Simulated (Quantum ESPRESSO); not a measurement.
# Monolayer GeSe: surface electronic structure, part 2 of 9

Wanted: the bands by layer, the work function or ionisation potential, and valence spectra of monolayer GeSe.

Quantum ESPRESSO 7.5; DFT, PBEsol, plane waves, ultrasoft GBRV pseudopotentials, scalar-relativistic (the session's first sound run).

So far, gap on the k-mesh (eV): step 2 (the crystal that the slab is cut from: self-consistent run) 0.576.

The database entry behind the starting cell differs from later determinations by our own check (about 0.3 % short), so it need not match the best structure at ambient conditions.

## Step 3: The crystal that the slab is cut from: levels for the DOS

The levels for the density of states are solved on the fixed potential, without another SCF cycle.

Input file nscf.in:

```
&control
  calculation = 'nscf'
  prefix = 'pes'
  outdir = './tmp'
  pseudo_dir = './pp'
  verbosity = 'high'
/
&system
  ibrav = 0
  nat = 8
  ntyp = 2
  ecutwfc = 40.0
  ecutrho = 200.0
  occupations = 'smearing'
  nbnd = 52
  smearing = 'fd'
  degauss = 0.00147
/
&electrons
  conv_thr = 4.8e-08
  mixing_beta = 0.5
  electron_maxstep = 120
  diago_full_acc = .true.
/
ATOMIC_SPECIES
Se 78.9710 se_pbesol_v1.uspp.F.UPF
Ge 72.6300 ge_pbesol_v1.4.uspp.F.UPF
CELL_PARAMETERS angstrom
 10.790000000 0.000000000 0.000000000
 0.000000000 3.820000000 0.000000000
 0.000000000 0.000000000 4.380000000
ATOMIC_POSITIONS crystal
Se 0.148000000 0.250000000 0.503000000
Se 0.648000000 0.250000000 0.997000000
Se 0.352000000 0.750000000 0.003000000
Se 0.852000000 0.750000000 0.497000000
Ge 0.879000000 0.250000000 0.106000000
Ge 0.379000000 0.250000000 0.394000000
Ge 0.621000000 0.750000000 0.606000000
Ge 0.121000000 0.750000000 0.894000000
K_POINTS automatic
4 10 8 0 0 0
```

Launch:

```
$ OMP_NUM_THREADS=1 mpirun -n 4 pw.x -nk 4 -in nscf.in > nscf.out
```

The program printed:

```text
[banner, memory and clock lines left out]
Program PWSCF v.7.5 starts

          URL

     Atomic positions and unit cell read from directory:
     ./tmp/pes.save/

     Message from routine setup:
     using ibrav=0 with symmetry is DISCOURAGED, use correct ibrav instead

     G-vector sticks info

     bravais-lattice index     =            0
     lattice parameter (alat)  =      20.3901  a.u.
     unit-cell volume          =    1218.3036 (a.u.)^3
     number of atoms/cell      =            8
     number of atomic types    =            2
     number of electrons       =        80.00
     number of Kohn-Sham states=           52
     kinetic-energy cutoff     =      40.0000  Ry
     charge density cutoff     =     200.0000  Ry
     Exchange-correlation= SLA  PW   PSX  PSC
                           (   1   4  10   8   0   0   0)

     celldm(1)=  20.390145  celldm(2)=   0.000000  celldm(3)=   0.000000
     celldm(4)=   0.000000  celldm(5)=   0.000000  celldm(6)=   0.000000

     crystal axes: (cart. coord. in units of alat)
               a(1) = (   1.000000   0.000000   0.000000 )
               a(2) = (   0.000000   0.354032   0.000000 )
               a(3) = (   0.000000   0.000000   0.405931 )

     reciprocal axes: (cart. coord. in units 2 pi/alat)
               b(1) = (  1.000000  0.000000  0.000000 )
               b(2) = (  0.000000  2.824607  0.000000 )
               b(3) = (  0.000000  0.000000  2.463470 )

     PseudoPot. # 1 for Se read from file:
     ./pp/se_pbesol_v1.uspp.F.UPF
     Pseudo is Ultrasoft + core correction, Zval =  6.0
     Generated by new atomic code, or converted to UPF format
     Using radial grid of  877 points,  6 beta functions with:
                l(1) =   0
                l(2) =   0
                l(3) =   1
                l(4) =   1
                l(5) =   2
                l(6) =   2
     Q(r) pseudized with  8 coefficients,  rinner =    1.300   1.300   1.300
                                                       1.300   1.300

     PseudoPot. # 2 for Ge read from file:
     ./pp/ge_pbesol_v1.4.uspp.F.UPF
     Pseudo is Ultrasoft + core correction, Zval = 14.0
     Generated by new atomic code, or converted to UPF format
     Using radial grid of  873 points,  6 beta functions with:
                l(1) =   0
                l(2) =   0
                l(3) =   1
                l(4) =   1
                l(5) =   2
                l(6) =   2
     Q(r) pseudized with  8 coefficients,  rinner =    1.400   1.400   1.400
                                                       1.400   1.400

     atomic species   valence    mass     pseudopotential
     Se                6.00    78.97100     Se( 1.00)
     Ge               14.00    72.63000     Ge( 1.00)

      8 Sym. Ops., with inversion, found ( 6 have fractional translation)

                                    s                        frac. trans.

      isym =  1     identity

 cryst.   s( 1) = (     1          0          0      )
                  (     0          1          0      )
                  (     0          0          1      )

 cart.    s( 1) = (  1.0000000  0.0000000  0.0000000 )
                  (  0.0000000  1.0000000  0.0000000 )
                  (  0.0000000  0.0000000  1.0000000 )

      isym =  2     180 deg rotation - cart. axis [0,0,1]

 cryst.   s( 2) = (    -1          0          0      )    f =( -0.5000000 )
                  (     0         -1          0      )       (  0.0000000 )
                  (     0          0          1      )       (  0.5000000 )

 cart.    s( 2) = ( -1.0000000  0.0000000  0.0000000 )    f =( -0.5000000 )
                  (  0.0000000 -1.0000000  0.0000000 )       (  0.0000000 )
                  (  0.0000000  0.0000000  1.0000000 )       (  0.2029657 )

      isym =  3     180 deg rotation - cart. axis [0,1,0]

 cryst.   s( 3) = (    -1          0          0      )    f =(  0.0000000 )
                  (     0          1          0      )       ( -0.5000000 )
                  (     0          0         -1      )       (  0.0000000 )

 cart.    s( 3) = ( -1.0000000  0.0000000  0.0000000 )    f =(  0.0000000 )
                  (  0.0000000  1.0000000  0.0000000 )       ( -0.1770158 )
                  (  0.0000000  0.0000000 -1.0000000 )       (  0.0000000 )

      isym =  4     180 deg rotation - cart. axis [1,0,0]

 cryst.   s( 4) = (     1          0          0      )    f =(  0.5000000 )
                  (     0         -1          0      )       (  0.5000000 )
                  (     0          0         -1      )       (  0.5000000 )

 cart.    s( 4) = (  1.0000000  0.0000000  0.0000000 )    f =(  0.5000000 )
                  (  0.0000000 -1.0000000  0.0000000 )       (  0.1770158 )
                  (  0.0000000  0.0000000 -1.0000000 )       (  0.2029657 )

      isym =  5     inversion

 cryst.   s( 5) = (    -1          0          0      )
                  (     0         -1          0      )
                  (     0          0         -1      )

 cart.    s( 5) = ( -1.0000000  0.0000000  0.0000000 )
                  (  0.0000000 -1.0000000  0.0000000 )
                  (  0.0000000  0.0000000 -1.0000000 )

      isym =  6     inv. 180 deg rotation - cart. axis [0,0,1]

 cryst.   s( 6) = (     1          0          0      )    f =(  0.5000000 )
                  (     0          1          0      )       (  0.0000000 )
                  (     0          0         -1      )       (  0.5000000 )

 cart.    s( 6) = (  1.0000000  0.0000000  0.0000000 )    f =(  0.5000000 )
                  (  0.0000000  1.0000000  0.0000000 )       (  0.0000000 )
                  (  0.0000000  0.0000000 -1.0000000 )       (  0.2029657 )

      isym =  7     inv. 180 deg rotation - cart. axis [0,1,0]

 cryst.   s( 7) = (     1          0          0      )    f =(  0.0000000 )
                  (     0         -1          0      )       (  0.5000000 )
                  (     0          0          1      )       (  0.0000000 )

 cart.    s( 7) = (  1.0000000  0.0000000  0.0000000 )    f =(  0.0000000 )
                  (  0.0000000 -1.0000000  0.0000000 )       (  0.1770158 )
                  (  0.0000000  0.0000000  1.0000000 )       (  0.0000000 )

      isym =  8     inv. 180 deg rotation - cart. axis [1,0,0]

 cryst.   s( 8) = (    -1          0          0      )    f =( -0.5000000 )
                  (     0          1          0      )       ( -0.5000000 )
                  (     0          0          1      )       (  0.5000000 )

 cart.    s( 8) = ( -1.0000000  0.0000000  0.0000000 )    f =( -0.5000000 )
                  (  0.0000000  1.0000000  0.0000000 )       ( -0.1770158 )
                  (  0.0000000  0.0000000  1.0000000 )       (  0.2029657 )

[...]
occupation numbers
[...]
0.0000   0.0000   0.0000   0.0000

          k = 0.0000 0.2825 0.0000 (  5203 PWs)   bands (ev):

[...]
11.8669  12.5439  12.9940  13.1031

     occupation numbers
[...]
0.0000   0.0000   0.0000   0.0000

          k = 0.0000 0.2825 0.3079 (  5212 PWs)   bands (ev):

[...]
11.6899  12.4916  12.5979  13.0635

     occupation numbers
[...]
0.0000   0.0000   0.0000   0.0000

          k = 0.0000 0.2825 0.6159 (  5198 PWs)   bands (ev):

[...]
11.9216  12.0137  12.1349  13.2654

     occupation numbers
[...]
0.0000   0.0000   0.0000   0.0000

          k = 0.0000 0.2825 0.9238 (  5211 PWs)   bands (ev):

[...]
occupation numbers
[...]
k = 0.0000 0.2825-1.2317 (  5222 PWs)   bands (ev):

[...]
occupation numbers
[...]
k = 0.0000 0.5649 0.0000 (  5211 PWs)   bands (ev):

[...]
occupation numbers
[...]
k = 0.0000 0.5649 0.3079 (  5207 PWs)   bands (ev):

[...]
occupation numbers
[...]
k = 0.0000 0.5649 0.6159 (  5210 PWs)   bands (ev):

[...]
occupation numbers
[...]
k = 0.0000 0.5649 0.9238 (  5209 PWs)   bands (ev):

[...]
occupation numbers
[...]
k = 0.0000 0.5649-1.2317 (  5212 PWs)   bands (ev):

[...]
occupation numbers
[...]
k = 0.0000 0.8474 0.0000 (  5228 PWs)   bands (ev):

[...]
occupation numbers
[...]
k = 0.0000 0.8474 0.3079 (  5204 PWs)   bands (ev):

[...]
k = 0.0000 0.8474 0.6159 (  5185 PWs)   bands (ev):

[...]
k = 0.0000 0.8474 0.9238 (  5199 PWs)   bands (ev):

[...]
k = 0.0000 0.8474-1.2317 (  5214 PWs)   bands (ev):

[...]
k = 0.0000 1.1298-1.2317 (  5190 PWs)   bands (ev):

[...]
k = 0.0000-1.4123 0.0000 (  5238 PWs)   bands (ev):

[...]
k = 0.0000-1.4123 0.3079 (  5198 PWs)   bands (ev):

[...]
k = 0.0000-1.4123 0.6159 (  5222 PWs)   bands (ev):

[...]
k = 0.0000-1.4123 0.9238 (  5220 PWs)   bands (ev):

[...]
k = 0.0000-1.4123-1.2317 (  5180 PWs)   bands (ev):

[...]
k = 0.2500 0.0000-1.2317 (  5218 PWs)   bands (ev):

[...]
k = 0.2500 0.2825-1.2317 (  5226 PWs)   bands (ev):

[...]
k = 0.2500 0.5649-1.2317 (  5208 PWs)   bands (ev):

[...]
k = 0.2500 0.8474 0.0000 (  5220 PWs)   bands (ev):

[...]
k = 0.2500 0.8474 0.3079 (  5209 PWs)   bands (ev):

[...]
k = 0.2500 0.8474 0.6159 (  5192 PWs)   bands (ev):

[...]
k = 0.2500 0.8474 0.9238 (  5194 PWs)   bands (ev):

[...]
k = 0.2500 0.8474-1.2317 (  5192 PWs)   bands (ev):

[...]
k = 0.2500 1.1298 0.0000 (  5215 PWs)   bands (ev):

[...]
k = 0.2500 1.1298 0.3079 (  5211 PWs)   bands (ev):

[...]
k = 0.2500 1.1298 0.6159 (  5213 PWs)   bands (ev):

[...]
k = 0.2500 1.1298 0.9238 (  5188 PWs)   bands (ev):

[...]
k = 0.2500 1.1298-1.2317 (  5186 PWs)   bands (ev):

[...]
k = 0.2500-1.4123 0.0000 (  5234 PWs)   bands (ev):

[...]
k = 0.2500-1.4123 0.3079 (  5218 PWs)   bands (ev):

[...]
k = 0.2500-1.4123 0.6159 (  5206 PWs)   bands (ev):

[...]
k = 0.2500-1.4123 0.9238 (  5194 PWs)   bands (ev):

[...]
k = 0.2500-1.4123-1.2317 (  5188 PWs)   bands (ev):

[...]
k =-0.5000 0.0000 0.0000 (  5190 PWs)   bands (ev):

[...]
k =-0.5000 0.0000 0.3079 (  5228 PWs)   bands (ev):

[...]
k =-0.5000 0.0000 0.6159 (  5216 PWs)   bands (ev):

[...]
k =-0.5000 0.0000 0.9238 (  5206 PWs)   bands (ev):

[...]
k =-0.5000 0.0000-1.2317 (  5220 PWs)   bands (ev):

[...]
k =-0.5000 0.2825 0.0000 (  5200 PWs)   bands (ev):

[...]
k =-0.5000 0.2825 0.3079 (  5208 PWs)   bands (ev):

[...]
k =-0.5000 0.2825 0.6159 (  5226 PWs)   bands (ev):

[...]
k =-0.5000 0.2825 0.9238 (  5208 PWs)   bands (ev):

[...]
k =-0.5000 0.2825-1.2317 (  5208 PWs)   bands (ev):

[...]
k =-0.5000 0.5649 0.0000 (  5188 PWs)   bands (ev):

[...]
k =-0.5000 0.5649 0.3079 (  5194 PWs)   bands (ev):

[...]
k =-0.5000 0.5649 0.6159 (  5210 PWs)   bands (ev):

[...]
k =-0.5000 0.5649 0.9238 (  5192 PWs)   bands (ev):

[...]
k =-0.5000 0.5649-1.2317 (  5188 PWs)   bands (ev):

[...]
k =-0.5000 0.8474 0.0000 (  5222 PWs)   bands (ev):

[...]
k =-0.5000 0.8474 0.3079 (  5212 PWs)   bands (ev):

[...]
k =-0.5000 0.8474 0.6159 (  5196 PWs)   bands (ev):

[...]
k =-0.5000 0.8474 0.9238 (  5184 PWs)   bands (ev):

[...]
k =-0.5000 0.8474-1.2317 (  5180 PWs)   bands (ev):

[...]
occupation numbers
[...]
k =-0.5000 1.1298 0.0000 (  5232 PWs)   bands (ev):

[...]
occupation numbers
[...]
k =-0.5000 1.1298 0.3079 (  5214 PWs)   bands (ev):

[...]
occupation numbers
[...]
k =-0.5000 1.1298 0.6159 (  5194 PWs)   bands (ev):

[...]
occupation numbers
[...]
0.0000   0.0000   0.0000   0.0000

          k =-0.5000 1.1298 0.9238 (  5184 PWs)   bands (ev):

[...]
12.9691  12.9691  14.0634  14.0634

     occupation numbers
[...]
0.0000   0.0000   0.0000   0.0000

          k =-0.5000 1.1298-1.2317 (  5200 PWs)   bands (ev):

[...]
13.9641  13.9641  14.1011  14.1011

     occupation numbers
[...]
0.0000   0.0000   0.0000   0.0000

          k =-0.5000-1.4123 0.0000 (  5196 PWs)   bands (ev):

[...]
11.3404  11.3404  11.3404  11.3404

     occupation numbers
[...]
0.0000   0.0000   0.0000   0.0000

          k =-0.5000-1.4123 0.3079 (  5228 PWs)   bands (ev):

[...]
-17.0636 -17.0636 -17.0636 -17.0636  -5.6155  -5.6155  -5.6155  -5.6155
    -0.9393  -0.9393  -0.9393  -0.9393   3.7725   3.7725   3.7725   3.7725
     4.8155   4.8155   4.8155   4.8155   5.8881   5.8881   5.8881   5.8881
     8.9221   8.9221   8.9221   8.9221  10.3265  10.3265  10.3265  10.3265
    11.3009  11.3009  11.3009  11.3009

     occupation numbers
     1.0000   1.0000   1.0000   1.0000   1.0000   1.0000   1.0000   1.0000
     1.0000   1.0000   1.0000   1.0000   1.0000   1.0000   1.0000   1.0000
     1.0000   1.0000   1.0000   1.0000   1.0000   1.0000   1.0000   1.0000
     1.0000   1.0000   1.0000   1.0000   1.0000   1.0000   1.0000   1.0000
     1.0000   1.0000   1.0000   1.0000   1.0000
```

Run time: 3.7 min. Hardware: 4 MPI ranks of Arm Neoverse V1, shared host; 15 min of CPU time.

This step gave:

* Fermi energy: 7.711 eV

(Part 2 of 9 ends here.)

[Logs are printed without paths, hosts, clocks, repeated set-up lines and the standing remarks that a program may print on its own settings, such as how far it seeks lower states.]

[Hosts, paths, dates, database ids (printed as entryN), source tags and the programs' standing remarks are cut or masked in the printed files.]

[Maps of the electrostatic potential energy from the unnamed code leave out the sawtooth potential of an applied field or a dipole correction, so their vacuum need not be flat; work functions include it.]
